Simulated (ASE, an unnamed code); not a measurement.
**VOF3 (P2_1/c) (120 atoms): cheaper and dearer calculations compared**

One fixed geometry of VOF3 (P2_1/c) (120 atoms) is solved on a ladder of settings. A setting counts as converged where the r.m.s. difference of forces stays under 1 % of the r.m.s. force.

Method: Kohn-Sham DFT, PBE, PAW (set soft_2), plane waves, in the unnamed code.

## Step 1: The structure

The cell holds 120 atoms: 24 V, 24 O and 72 F. Its edges and angles: a = 11.138 Å, b = 15.021 Å, c = 9.341 Å, α = 90.0°, β = 91.3°, γ = 90.0°. It derives from VOF3 (P2_1/c), repeated 2×3×1. VOF3, space group P2_1/c, structure from the Crystallography Open Database, 2 x 3 x 1 conventional cells; every coordinate displaced by a Gaussian of 0.02 Å.

What the set-up can't give: Sampling is at Γ alone, for a cell whose shortest periodic width is 9 Å.

## Step 2: Plane-wave single point

The first run fixes the reference, at a cutoff of 420 eV.

input.yaml reads:

```yaml
crystal:
  lattice:
    - [11.138, 0.0, 0.0]
    - [0.0, 15.021, 0.0]
    - [-0.21518, 0.0, 9.33852]
  atoms:
    - { symbol: V, position: [0.33619, 0.30902, 0.37466] }
    - { symbol: V, position: [0.17051, 0.14156, 0.12998] }
    - { symbol: V, position: [0.17022, 0.0251, 0.62525] }
    - { symbol: V, position: [0.33358, 0.19255, 0.87675] }
    - { symbol: O, position: [0.4023, 0.22534, 0.44405] }
    - { symbol: O, position: [0.09772, 0.0612, 0.05789] }
    - { symbol: O, position: [0.09756, 0.10569, 0.55647] }
    - { symbol: O, position: [0.40081, 0.27195, 0.94249] }
    - { symbol: F, position: [0.32077, 0.04562, 0.5437] }
    - { symbol: F, position: [0.17553, 0.21393, 0.95431] }
    - { symbol: F, position: [0.17675, 0.28693, 0.45777] }
    - { symbol: F, position: [0.3252, 0.12269, 0.03952] }
    - { symbol: F, position: [0.44627, 0.03554, 0.31151] }
    - { symbol: F, position: [0.04809, 0.20097, 0.19086] }
    - { symbol: F, position: [0.04927, 0.29737, 0.68927] }
    - { symbol: F, position: [0.45037, 0.13174, 0.80819] }
    - { symbol: F, position: [0.27592, 0.25915, 0.2116] }
    - { symbol: F, position: [0.22594, 0.09229, 0.29201] }
    - { symbol: F, position: [0.2266, 0.07523, 0.78905] }
    - { symbol: F, position: [0.27723, 0.2414, 0.71449] }
    - { symbol: V, position: [0.33521, 0.64119, 0.37374] }
    - { symbol: V, position: [0.16515, 0.47505, 0.1292] }
    - { symbol: V, position: [0.16558, 0.3601, 0.62482] }
    - { symbol: V, position: [0.33465, 0.52561, 0.87616] }
    - { symbol: O, position: [0.40027, 0.5592, 0.43801] }
    - { symbol: O, position: [0.10019, 0.39378, 0.05403] }
    - { symbol: O, position: [0.09825, 0.44251, 0.55857] }
    - { symbol: O, position: [0.40118, 0.60749, 0.94244] }
    - { symbol: F, position: [0.32432, 0.38135, 0.54281] }
    - { symbol: F, position: [0.17485, 0.54655, 0.95298] }
    - { symbol: F, position: [0.17443, 0.62158, 0.45667] }
    - { symbol: F, position: [0.32469, 0.4524, 0.04167] }
    - { symbol: F, position: [0.45225, 0.36919, 0.31321] }
    - { symbol: F, position: [0.05103, 0.53735, 0.18948] }
    - { symbol: F, position: [0.05054, 0.63125, 0.68964] }
    - { symbol: F, position: [0.45079, 0.46469, 0.80949] }
    - { symbol: F, position: [0.27548, 0.5938, 0.21057] }
    - { symbol: F, position: [0.22332, 0.42702, 0.28557] }
    - { symbol: F, position: [0.2286, 0.40715, 0.78516] }
    - { symbol: F, position: [0.27594, 0.57478, 0.71222] }
    - { symbol: V, position: [0.33492, 0.97418, 0.3754] }
    - { symbol: V, position: [0.16315, 0.80698, 0.12815] }
    - { symbol: V, position: [0.16499, 0.69389, 0.62669] }
    - { symbol: V, position: [0.33279, 0.85922, 0.87498] }
    - { symbol: O, position: [0.39644, 0.8932, 0.44315] }
    - { symbol: O, position: [0.09792, 0.7259, 0.0592] }
    - { symbol: O, position: [0.10121, 0.77487, 0.5618] }
    - { symbol: O, position: [0.39973, 0.94192, 0.94031] }
    - { symbol: F, position: [0.32395, 0.71423, 0.54651] }
    - { symbol: F, position: [0.17787, 0.87905, 0.95406] }
    - { symbol: F, position: [0.17322, 0.95361, 0.45677] }
    - { symbol: F, position: [0.32382, 0.78581, 0.04451] }
    - { symbol: F, position: [0.45049, 0.70087, 0.31119] }
    - { symbol: F, position: [0.04892, 0.86683, 0.18996] }
    - { symbol: F, position: [0.0477, 0.96521, 0.68671] }
    - { symbol: F, position: [0.45253, 0.80094, 0.80864] }
    - { symbol: F, position: [0.27528, 0.92661, 0.21568] }
    - { symbol: F, position: [0.22873, 0.76139, 0.2873] }
    - { symbol: F, position: [0.22622, 0.74326, 0.78758] }
    - { symbol: F, position: [0.27575, 0.90932, 0.71015] }
    - { symbol: V, position: [0.8364, 0.30564, 0.3737] }
    - { symbol: V, position: [0.6663, 0.14089, 0.12684] }
    - { symbol: V, position: [0.66759, 0.02586, 0.62635] }
    - { symbol: V, position: [0.83816, 0.1936, 0.87746] }
    - { symbol: O, position: [0.90182, 0.22658, 0.44166] }
    - { symbol: O, position: [0.60308, 0.05938, 0.05977] }
    - { symbol: O, position: [0.59931, 0.10683, 0.55546] }
    - { symbol: O, position: [0.89679, 0.27391, 0.94184] }
    - { symbol: F, position: [0.82672, 0.04639, 0.54332] }
    - { symbol: F, position: [0.6763, 0.21495, 0.9578] }
    - { symbol: F, position: [0.67305, 0.28242, 0.45754] }
    - { symbol: F, position: [0.82301, 0.11961, 0.04351] }
    - { symbol: F, position: [0.95143, 0.03629, 0.31034] }
    - { symbol: F, position: [0.5484, 0.20487, 0.19072] }
    - { symbol: F, position: [0.54998, 0.2967, 0.68742] }
    - { symbol: F, position: [0.95124, 0.13366, 0.81557] }
    - { symbol: F, position: [0.77546, 0.25933, 0.21124] }
    - { symbol: F, position: [0.72364, 0.09219, 0.28919] }
    [... 36 atom lines left out ...]
    - { symbol: F, position: [0.54961, 0.96468, 0.68978] }
    - { symbol: F, position: [0.95074, 0.79738, 0.81041] }
    - { symbol: F, position: [0.77405, 0.92553, 0.20828] }
    - { symbol: F, position: [0.72573, 0.76102, 0.28458] }
    - { symbol: F, position: [0.72523, 0.74233, 0.78553] }
    - { symbol: F, position: [0.77941, 0.90796, 0.71421] }
kpoints:
  mp_grid: { grid: [1, 1, 1] }
hamiltonian:
  xc: pbe
scf:
  occupations: { method: fermi_dirac, width: 0.025 }
output:
  forces: true
  stress: true
  populations: true
  dos:
    method: { smearing: { sigma: 0.08 } }
    de: 0.1
    projected: { site_lists: { F: [F], O: [O], V: [V] } }
  eigenvalues: true
  write_density: true
  write_potential: true
  volumetric_format: npy
  elf: true
```

Command:

```
> dft run input.yaml --threads 8 --pin off --max-ram 15872MiB --backend cpu --events-out ev --progress --plain --runs-dir out
```

Numbers of over 12 decimals in the logs are rounded to 6 here.

Output:

```text
Engine: dft, x86_64-unknown-linux-gnu
Pseudopotentials: kind: paw
Pseudopotential: V, paw, valence charge 13, recommended cutoff 420 eV (normal), V.paw
Pseudopotential: O, paw, valence charge 6, recommended cutoff 420 eV (normal), O.paw
Pseudopotential: F, paw, valence charge 7, recommended cutoff 420 eV (normal), F.paw
Functional definition: PBE
  parameter kappa = 0.804
  parameter beta = 0.066725
  exchange = pbe_x(kappa = kappa, mu = beta*pi^2/3)
  correlation = pbe_c(beta = beta)
Crystal: 120 atoms, lattice volume = 1562.371 Å³
Basis set: ecut = 420 eV, 30549 PW (Γ), exchange–correlation on 150×216×128 points (8 copies of the dense FFT grid, shifted against one another)
Bands: 600, of which v1, the nominal top of the filled ones, is band 480 counted from 1 (479 counted from 0)
Symmetry: 1 space group operations
Space group: P1 (ITA 1), of the structure as read, at distance tolerance 1.2e-4 Å
k-points: 1
Non-local potential: V, projectors of the file, l = 0: 3, l = 1: 2, l = 2: 3, l = 3: 1
Non-local potential: O, projectors of the file, l = 0: 2, l = 1: 2, l = 2: 1
Non-local potential: F, projectors of the file, l = 0: 2, l = 1: 2, l = 2: 1
PAW form: soft (Blöchl's): semilocal exchange-correlation on the pseudo side does not see the compensation charge
PAW one-centre angular grid: V, 590 points (default); XC on 64 Gauss nodes
PAW one-centre angular grid: O, 110 points (default); XC on 64 Gauss nodes
PAW one-centre angular grid: F, 110 points (default); XC on 64 Gauss nodes
Initial density: superposition of atomic densities (neutral atoms: chi_scale 0, normalization atom), corrected by the library's trained network
Initial wavefunctions: pseudopotential atomic-orbital guess
Functional: x = pbe(κ = 0.804, μ = 0.219515), c = pbe(β = 0.066725)
SCF iter   1: F=—  HF=-141775.582025 eV  |F-HF|=—  |Δ(HF+E_count)|=         —  Δρ=6.83e-3  dr2=6.58e-1  ethr=1.77e-3  ⟨swp⟩=6.0  Hψ=1936  notcnv=0  defer=48
preconditioner: auto → Resta (q_TF=auto, 2.516 Å⁻¹)  ε∞=6.1  [insulator: Δε(μ)=3.035 eV  Ē_g=11.501 eV  σ=0.025 eV  W_gap=1.00  n_scr=430 (ndim 8)  ℏωp=26.0 eV  f_vac=0.209  D(μ)=0.00/eV (n_scr^D=0)  ε∞_Penn≈6.1]
SCF iter   2: F=—  HF=-141775.590860 eV  |F-HF|=—  |Δ(HF+E_count)|=   8.84e-3  Δρ=6.15e-3  dr2=5.83e-1  ethr=6.86e-5  ⟨swp⟩=2.0  Hψ=1149  notcnv=0  defer=107
SCF iter   3: F=—  HF=-141775.534879 eV  |F-HF|=—  |Δ(HF+E_count)|=   5.60e-2  Δρ=2.64e-3  dr2=8.97e-2  ethr=6.07e-5  ⟨swp⟩=3.0  Hψ=817  notcnv=0  defer=107
SCF iter   4: F=—  HF=-141775.535435 eV  |F-HF|=—  |Δ(HF+E_count)|=   5.56e-4  Δρ=1.07e-3  dr2=1.87e-2  ethr=9.34e-6  ⟨swp⟩=2.0  Hψ=788  notcnv=0  defer=107
SCF iter   5: F=—  HF=-141775.536851 eV  |F-HF|=—  |Δ(HF+E_count)|=   1.42e-3  Δρ=5.62e-4  dr2=6.81e-3  ethr=1.95e-6  ⟨swp⟩=2.0  Hψ=950  notcnv=0  defer=107
SCF iter   6: F=—  HF=-141775.536709 eV  |F-HF|=—  |Δ(HF+E_count)|=   1.42e-4  Δρ=2.80e-4  dr2=1.50e-3  ethr=7.09e-7  ⟨swp⟩=2.0  Hψ=805  notcnv=0  defer=107
SCF iter   7: F=—  HF=-141775.536970 eV  |F-HF|=—  |Δ(HF+E_count)|=   2.61e-4  Δρ=1.66e-4  dr2=6.13e-4  ethr=1.57e-7  ⟨swp⟩=2.0  Hψ=918  notcnv=0  defer=107
SCF iter   8: F=—  HF=-141775.537033 eV  |F-HF|=—  |Δ(HF+E_count)|=   6.29e-5  Δρ=1.19e-4  dr2=2.90e-4  ethr=6.39e-8  ⟨swp⟩=2.0  Hψ=947  notcnv=0  defer=107
SCF iter   9: F=—  HF=-141775.536923 eV  |F-HF|=—  |Δ(HF+E_count)|=   1.10e-4  Δρ=4.16e-5  dr2=4.63e-5  ethr=3.02e-8  ⟨swp⟩=2.0  Hψ=787  notcnv=0  defer=107
SCF iter  10: F=—  HF=-141775.539437 eV  |F-HF|=—  |Δ(HF+E_count)|=   2.51e-3  Δρ=4.01e-5  dr2=3.70e-5  ethr=4.83e-9  ⟨swp⟩=2.0  Hψ=912  notcnv=0  defer=107
SCF iter  11: F=—  HF=-141775.539435 eV  |F-HF|=—  |Δ(HF+E_count)|=   1.98e-6  Δρ=2.38e-5  dr2=1.30e-5  ethr=3.86e-9  ⟨swp⟩=2.0  Hψ=947  notcnv=0  defer=107
SCF iter  12: F=—  HF=-141775.539434 eV  |F-HF|=—  |Δ(HF+E_count)|=   1.11e-6  Δρ=1.22e-5  dr2=3.05e-6  ethr=1.36e-9  ⟨swp⟩=2.0  Hψ=781  notcnv=0  defer=107
SCF iter  13: F=—  HF=-141775.539434 eV  |F-HF|=—  |Δ(HF+E_count)|=   8.16e-8  Δρ=9.34e-6  dr2=1.88e-6  ethr=3.18e-10  ⟨swp⟩=2.0  Hψ=805  notcnv=0  defer=107
SCF iter  14: F=—  HF=-141775.539434 eV  |F-HF|=—  |Δ(HF+E_count)|=   7.72e-8  Δρ=6.20e-6  dr2=8.34e-7  ethr=1.96e-10  ⟨swp⟩=2.0  Hψ=793  notcnv=0  defer=107
SCF iter  15: F=—  HF=-141775.539434 eV  |F-HF|=—  |Δ(HF+E_count)|=   1.93e-8  Δρ=5.48e-6  dr2=6.19e-7  ethr=8.68e-11  ⟨swp⟩=2.0  Hψ=805  notcnv=0  defer=107
SCF iter  16: F=-141775.539434 eV  HF=-141775.539434 eV  |F-HF|=1.80e-8  |Δ(HF+E_count)|=   4.12e-8  Δρ=1.60e-6  dr2=6.54e-8  ethr=1.04e-11  ⟨swp⟩=11.0  Hψ=3828  notcnv=0
SCF 1 converged in 16 iterations: F = -141775.539434 eV  dr2 = 6.54e-8
  greatest PAW one-centre occupation: 1.000 electrons in one spin orbital (limit 2), on the V atom at site 80 (counted from 0), in its partial waves of l = 0
SCF converged after 16 iterations
Free energy (F): -141775.539434 eV
Harris-Foulkes:  -141775.539434 eV  (|F-HF|=1.80e-8)
Internal energy: -141775.539434 eV  (E = F + TS)
E sigma→0 (E₀):  -141775.539434 eV
Fermi energy:    2.803159 eV
--- Per-component energies (eV) ---
  E_band       = -12312.725182
  E_kinetic    = 27049.953346
  E_local      = -102916.593218  (includes V_loc(G=0)·N_el)
  E_nonlocal   = 5201.619842
  E_hartree    = 41039.278227
  E_xc         = -10596.383323
  E_vxc        = -13520.904129  (∫ρ·V_xc dr)
  E_paw        = -44835.763921  (= ΣΔE_a)
  E_vpaw       = -10205.588926  (= ΣTr[D̂ρ^β])
  E_aug_tail   = 0.212040  (compensation charges beyond the density's cutoff)
  E_ewald      = -56717.862427
  E_smearing   = -0.000000  (= −TS)
  E_closure    = -0.000000  (closes the sum)
  Σ components = -141775.539434   (vs F -141775.539434, Δ=0.00e0)
--- Forces (eV/Å), atoms counted from 1 ---
  atom   1  V      0.25357798    -2.31631042     1.03295810
  atom   2  V     -2.10300704    -1.25948582    -1.18882547
  atom   3  V     -2.49767353     1.31124060     0.16051302
  atom   4  V     -0.05973030    -0.28098485    -1.47213870
  atom   5  O     -0.61420303     1.01589580    -0.52275956
  atom   6  O      1.08329653     0.88500167     0.66753765
  atom   7  O      0.73016082    -0.45698854     0.37966430
  atom   8  O      0.89581105     1.65544408     0.85750521
  atom   9  F      1.25309684     0.64297142     0.05412621
  atom  10  F     -0.54801929     0.21581988     0.35717274
  atom  11  F     -0.31329242    -0.21652642    -0.26072900
  atom  12  F      0.34422345    -1.07205877     1.17492654
  atom  13  F      1.73045526     1.22393890    -0.70831305
  atom  14  F      0.27818273     0.31542065     0.07015855
[...]
atom 119  F      0.11611417    -0.05296322     0.41560392
  atom 120  F     -0.46541864     0.06378630    -0.60546431
  max |Σ_I F_I| component: 4.06e-5 eV/Å
--- Stress (GPa, compression-positive) ---
        6.649058       0.482274      -0.522253
        0.482274       6.600535      -0.325856
       -0.522252      -0.325856       5.367298
  P = ⅓ Tr σ = 6.2056 GPa (62.056 kbar)
--- Band table (eV) ---
  k-point 0: bands = ["-62.4753", "-62.4708", "-62.4685", "-62.4601", [... 584 levels ...], "8.3225", "8.3452", "8.3842", "8.4067", "8.4642", "8.4975", "8.5437", "8.6412", "8.6646", "8.7272", "8.8454", "8.8493"]
--- Löwdin populations: 120 sites ---
  site symbol       q [e]
     0      V     11.4691
     1      V     11.4634
     2      V     11.4707
[...]
119      F      7.4086
  spilling = 0.003003 (of n_electrons = 960.000000)
```

Wall time 28 s (8 threads of Intel Xeon Platinum 8259CL at 2.50GHz (Skylake/Cascade Lake), shared host); peak memory 2.7 GiB.

Reading the cycles: dr2 is the Hartree energy of the density residual (eV), the measure of convergence; HF is the Harris–Foulkes estimate of the energy, which meets the free energy F at convergence.

The run gave:

```
free energy                                      : -141775.5394 eV
free energy per atom                             : -1181.4628 eV/atom
SCF cycles                                       : 16
pressure                                         : 6.206 GPa
r.m.s. force component                           : 0.7813 eV/Å
longest force                                    : 4.458 eV/Å
Fermi energy                                     : 2.803 eV
gap (highest filled to lowest empty level) : 3.021 eV
spilling of the projection                       : 0.003003
```

The r.m.s. force component of 0.78 eV/Å and the pressure of 6.2 GPa set the scale for the differences below.

## Step 3: Cutoff 250 eV

The basis is cut, and this run measures the price in accuracy. It goes from 420 to 250 eV.

input.yaml, the sections that differ from step 2:

```yaml
output:
  forces: true
  stress: true
  populations: true
  dos:
    method: { smearing: { sigma: 0.15 } }
    de: 0.1
    projected: { site_lists: { F: [F], O: [O], V: [V] } }
  eigenvalues: true
basis:
  ecutwfc: "250 eV"
# crystal, kpoints, hamiltonian, scf: as in step 2
```

Output:

```text
Warning: basis.ecutwfc = 250 eV is below the records' recommended 420 eV, and the density's cutoff is lower with it unless basis.ecutrho_ratio is high enough to keep the records' density cutoff: compare with a run at a higher cutoff
[...]
Crystal: 120 atoms, lattice volume = 1562.371 Å³
Basis set: ecut = 250 eV, 13999 PW (Γ), exchange–correlation on 120×160×100 points (8 copies of the dense FFT grid, shifted against one another)
Bands: 600, of which v1, the nominal top of the filled ones, is band 480 counted from 1 (479 counted from 0)
Symmetry: 1 space group operations
[...]
k-points: 1
[...]
SCF iter   1: F=—  HF=-141503.727457 eV  |F-HF|=—  |Δ(HF+E_count)|=         —  Δρ=8.73e-2  dr2=3.74e1  ethr=1.77e-3  ⟨swp⟩=6.0  Hψ=1932  notcnv=0  defer=35
[...]
SCF iter  18: F=-141491.607558 eV  HF=-141491.607558 eV  |F-HF|=3.18e-8  |Δ(HF+E_count)|=   3.24e-8  Δρ=1.40e-6  dr2=4.54e-8  ethr=1.04e-11  ⟨swp⟩=7.0  Hψ=2238  notcnv=0
SCF 1 converged in 18 iterations: F = -141491.607558 eV  dr2 = 4.54e-8
[...]
SCF converged after 18 iterations
Free energy (F): -141491.607558 eV
[...]
Internal energy: -141491.607558 eV  (E = F + TS)
E sigma→0 (E₀):  -141491.607558 eV
Fermi energy:    2.720449 eV
[...]
--- Forces (eV/Å), atoms counted from 1 ---
  atom   1  V     -1.07173544    -1.69863064     1.40113935
  atom   2  V     -0.91090211    -0.43207829    -1.72531962
  atom   3  V     -1.52434800     0.57748770    -0.01426231
  atom   4  V     -1.18454696    -0.76184272    -1.27261537
  atom   5  O     -0.19319456     0.38790351    -0.14901652
  atom   6  O      0.66489083     0.29329542     0.29950749
  atom   7  O      0.31663535     0.14996351     0.00060943
  atom   8  O      1.26798872     2.19674757     1.19401799
  atom   9  F      1.08704664     0.38151520    -0.23609939
  atom  10  F     -0.16977441    -0.20783396     0.71376717
  atom  11  F      0.12233808     0.14011561    -0.10325161
  atom  12  F     -0.11432702    -0.94993303     1.29959995
  atom  13  F      2.14597973     1.47096808    -0.90888765
  atom  14  F     -0.03888138     0.53476402     0.22670561
[...]
atom 119  F      0.19784008     0.09196839     0.63123884
  atom 120  F     -0.54399071     0.22936661    -0.87824370
  max |Σ_I F_I| component: 3.44e-4 eV/Å
--- Stress (GPa, compression-positive) ---
        6.581201       0.564554      -0.209771
        0.564554       8.429815      -0.399399
       -0.209771      -0.399399       4.128510
  P = ⅓ Tr σ = 6.3798 GPa (63.798 kbar)
--- Band table (eV) ---
[...]
--- Löwdin populations: 120 sites ---
  site symbol       q [e]
     0      V     11.4698
     1      V     11.4625
     2      V     11.4712
[...]
119      F      7.4179
  spilling = 0.002634 (of n_electrons = 960.000000)
```

Elapsed: 18 s, on 8 threads; peak memory 1.6 GiB.

The program notes that the cutoff lies under the one recommended for these potentials.

Forces differ from the reference by 470 meV/Å r.m.s., 60 % of their size, far over a tolerance of 1 %; the energy by +2366 meV/atom and the pressure by +0.17 GPa. The setting is coarser than the default on purpose.

## Step 4: Cutoff 600 eV

A higher cutoff tests whether the basis of the reference is converged. It goes from 420 to 600 eV.

input.yaml, as its differences from that of step 3:

```diff
@@ -18,3 +18,3 @@
   dos:
-    method: { smearing: { sigma: 0.15 } }
+    method: { smearing: { sigma: 0.1 } }
     de: 0.1
@@ -23,2 +23,2 @@
 basis:
-  ecutwfc: "250 eV"
+  ecutwfc: "600 eV"
```

Output:

```text
[...]
Crystal: 120 atoms, lattice volume = 1562.371 Å³
Basis set: ecut = 600 eV, 52169 PW (Γ), exchange–correlation on 180×250×150 points (8 copies of the dense FFT grid, shifted against one another)
Bands: 600, of which v1, the nominal top of the filled ones, is band 480 counted from 1 (479 counted from 0)
Symmetry: 1 space group operations
[...]
k-points: 1
[...]
SCF iter   1: F=—  HF=-141776.218380 eV  |F-HF|=—  |Δ(HF+E_count)|=         —  Δρ=6.75e-3  dr2=6.51e-1  ethr=1.77e-3  ⟨swp⟩=6.0  Hψ=1943  notcnv=0  defer=48
[...]
SCF iter  15: F=—  HF=-141776.170884 eV  |F-HF|=—  |Δ(HF+E_count)|=   3.03e-8  Δρ=5.65e-6  dr2=6.49e-7  ethr=8.36e-11  ⟨swp⟩=2.0  Hψ=805  notcnv=0  defer=107
SCF iter  16: F=-141776.170884 eV  HF=-141776.170884 eV  |F-HF|=1.79e-8  |Δ(HF+E_count)|=   4.59e-8  Δρ=1.45e-6  dr2=5.89e-8  ethr=1.04e-11  ⟨swp⟩=7.0  Hψ=2531  notcnv=0
SCF 1 converged in 16 iterations: F = -141776.170884 eV  dr2 = 5.89e-8
[...]
SCF converged after 16 iterations
Free energy (F): -141776.170884 eV
[...]
Internal energy: -141776.170884 eV  (E = F + TS)
E sigma→0 (E₀):  -141776.170884 eV
Fermi energy:    2.803478 eV
[...]
Σ components = -141776.170884   (vs F -141776.170884, Δ=0.00e0)
--- Forces (eV/Å), atoms counted from 1 ---
  atom   1  V      0.26032707    -2.31833376     1.03207693
  atom   2  V     -2.10821301    -1.26357136    -1.18788891
  atom   3  V     -2.50206037     1.31488748     0.16011138
  atom   4  V     -0.05491804    -0.27896832    -1.47269811
[...]
atom 120  F     -0.46527573     0.06296451    -0.60209635
  max |Σ_I F_I| component: 1.23e-5 eV/Å
--- Stress (GPa, compression-positive) ---
        6.634373       0.481638      -0.521279
        0.481638       6.580532      -0.325184
       -0.521278      -0.325184       5.344795
  P = ⅓ Tr σ = 6.1866 GPa (61.866 kbar)
--- Band table (eV) ---
[...]
--- Löwdin populations: 120 sites ---
  site symbol       q [e]
     0      V     11.4697
     1      V     11.4640
     2      V     11.4714
[...]
119      F      7.4082
  spilling = 0.003024 (of n_electrons = 960.000000)
```

Run time: 33 s. Hardware: 8 threads; peak memory 4.2 GiB; 4.1 min of CPU time.

Forces differ from the reference by 3.5 meV/Å r.m.s., 0.45 % of their size, within a tolerance of 1 %; the energy by -5.3 meV/atom.

(Continued in part 2 of 3.)

[Logs are printed without paths, hosts, clocks, repeated set-up lines and the standing remarks that a program may print on its own settings, such as how far it seeks lower states.]

[Hosts, paths, dates, database ids (printed as entryN), source tags and the programs' standing remarks are cut or masked in the printed files.]
